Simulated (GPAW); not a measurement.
Two runs on NaCl (Fm-3m).

The database entry behind the starting cell differs from later determinations by our own check (an axis about 0.4 % short against later determinations), so it need not match the best structure at ambient conditions.

Symmetry: Fm-3m, No. 225, cubic system. Conventional cell: a = 5.620 Å, b = 5.620 Å, c = 5.620 Å, α = 90.00°, β = 90.00°, γ = 90.00°. Na has 6 Cl at 2.81 Å nearest. Cl has 6 Na at 2.81 Å nearest. Farther neighbours and most contacts between anions are not listed.

```
Na Cl
1.0
     0.00000    2.81000    2.81000
     2.81000    0.00000    2.81000
     2.81000    2.81000    0.00000
Na Cl
1 1
Direct
  0.00000 0.00000 0.00000
  0.50000 0.50000 0.50000
```

The cell and positions come from the Crystallography Open Database and are kept as given unless a step says otherwise.

The first (GPAW, G0W0 on PBE, PAW, 6×6×6 mesh, 233 bands, screening to 175 eV, Godby-Needs plasmon pole) moved the gap on the mesh from 5.16 eV to 8.01 eV.

**Question.** What gap does the second give (GPAW, G0W0 with rALDA vertex on PBE, PAW, 6×6×6 mesh, 108 bands, screening to 105 eV, Godby-Needs plasmon pole)?

7.97 eV, that is −0.04 eV from the first. 

These stock PAW sets were not made for GW.

In the G0W0 with rALDA vertex run levels were corrected at 1 k point alone, so a gap called «on the mesh» is the least over those, and an edge elsewhere would be missed.

Wall times in the study that this comes from, which may hold more runs than are used here (GPAW, PBE, NaCl, 2 atoms, k-mesh 6×6×6, cutoff 450 eV), all on 4 MPI ranks of Arm Neoverse V1, shared host:

| run | bands | screening cutoff | frequencies | wall time |
| --- | --- | --- | --- | --- |
| states at fixed density | 243 | – | – | 8.8 s |
| GW | 233 | 175 eV | plasmon pole | 9 min |
| GW | 108 | 105 eV | plasmon pole | 94 s |

Each time is that of one step. Some steps read the files of earlier runs, which need not all be listed here.

[Paths, hosts, dates, memory and timing lines, banners, echoed tables and standing remarks are left out of the program output.]

[Logs are printed without paths, hosts, clocks, repeated set-up lines and the standing remarks that a program may print on its own settings, such as how far it seeks lower states.]

[Runs of the session that timed out or met a known fault of the program may be left out.]

[Hosts, paths, dates, database ids (printed as entryN), source tags and the programs' standing remarks are cut or masked in the printed files.]
